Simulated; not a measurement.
Records of electronic-structure calculations.

## Screened interactions in TaS2 (P-3m1)

It takes space group P-3m1 (No. 164, trigonal). Conventional cell: a = 3.350 Å, b = 3.350 Å, c = 5.860 Å, α = 90.00°, β = 90.00°, γ = 120.00°. Ta has 6 S at 2.43 Å nearest. S has 3 Ta at 2.43 Å nearest. Farther neighbours and most contacts between anions are not listed.

| Property | Result |
| --- | --- |
| method | DFT, LDA, plane waves, PAW (and 1 further level or step) |
| program | unnamed code |
| settings of one run | cutoff 420 eV, 12×12×4 k-mesh, smearing width 0.08 eV, default PAW, coordination {"Ta": "octahedral"}, magnetic state non-magnetic by constraint |
| cost | 3 runs, 19 min in all on 4 threads of Arm Neoverse V1, shared host (the runs of this entry) |
| notes | This run has no spin polarisation although its electron count is odd. The cell and positions come from the Crystallography Open Database and are kept as given unless a step says otherwise. Limits: no spin-orbit coupling. The bands cross the Fermi level under this constraint, which need not be the crystal’s state: magnetic order, correlation or a lattice distortion may open a gap. Spin-orbit coupling, which is strong for atoms this heavy, is left out. |
| Ta t2g | U 1.52 eV, U′ 1.10 eV, J 0.19 eV, bare V 8.5 eV |
| Ta t2g + anion p | U 3.71 eV, U′ 3.00 eV, J 0.34 eV, bare V 11.4 eV |
| method | constrained RPA on non-magnetic LDA, 6×6×4 mesh, static; search for lower states off |

For Ta t2g, screening cuts the on-site interaction from 8.50 eV to 1.52 eV. U − 2J differs from U′ by +0.04 eV, so the Kanamori relation holds well.

[Runs of the session that timed out or met a known fault of the program may be left out.]

[Hosts, paths, dates, database ids (printed as entryN), source tags and the programs' standing remarks are cut or masked in the printed files.]
